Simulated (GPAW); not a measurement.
Entries from a set of simulations; values are calculated unless marked as measured.

```cif
data_mos2
_symmetry_space_group_name_H-M 'R3m:H'
_symmetry_Int_Tables_number 160
_cell_length_a 3.1600
_cell_length_b 3.1600
_cell_length_c 18.4500
_cell_angle_alpha 90.000
_cell_angle_beta 90.000
_cell_angle_gamma 120.000
_cell_volume 159.55
loop_
_atom_site_label
_atom_site_type_symbol
_atom_site_symmetry_multiplicity
_atom_site_Wyckoff_symbol
_atom_site_fract_x
_atom_site_fract_y
_atom_site_fract_z
_atom_site_occupancy
Mo1 Mo 3 a 0.00000 0.00000 0.00000 1
S1 S 3 a 0.66667 0.33333 0.08333 1
S2 S 3 a 0.33333 0.66667 0.24967 1
_calc_subject 'How the form of the self-energy moves the gap of MoS2 (R3m)'
_calc_method 'DFT, PBE, plane waves, PAW (and 3 further levels or steps)'
_calc_program 'GPAW 26.7.0'
_calc_settings_of_one_run 'cutoff 450 eV, GPAW PAW setups 1.2.1 data release, 4×4×4 k-mesh, nbands 189'
_calc_cost '6 runs, 6.7 min in all on 4 MPI ranks of Arm Neoverse V1, shared host (the runs of this entry)'
_calc_notes 'The cell and positions come from the Crystallography Open Database and are kept as given unless a step says otherwise. Limits: no spin-orbit coupling. Bands and cutoff are finite, so the gap is not at the basis limit. The miss can reach some tenths of an eV and take either sign; the mesh is an error of its own.'
_calc_g0w0_godby_needs_plasmon_pole '1.728 eV'
_calc_one_shot_hse06 '1.729 eV'
_calc_g0w0_extrapolated_in_the_cutoff '1.844 eV'
_calc_one_shot_hartree_fock '6.036 eV'
_calc_g0w0_full_frequency_hilbert_transform '1.702 eV'
_calc_known_limits 'not at the basis limit; no spin-orbit coupling'
```

[Paths, hosts, dates, memory and timing lines, banners, echoed tables and standing remarks are left out of the program output.]

[Logs are printed without paths, hosts, clocks, repeated set-up lines and the standing remarks that a program may print on its own settings, such as how far it seeks lower states.]

[Runs of the session that timed out or met a known fault of the program may be left out.]

[Hosts, paths, dates, database ids (printed as entryN), source tags and the programs' standing remarks are cut or masked in the printed files.]
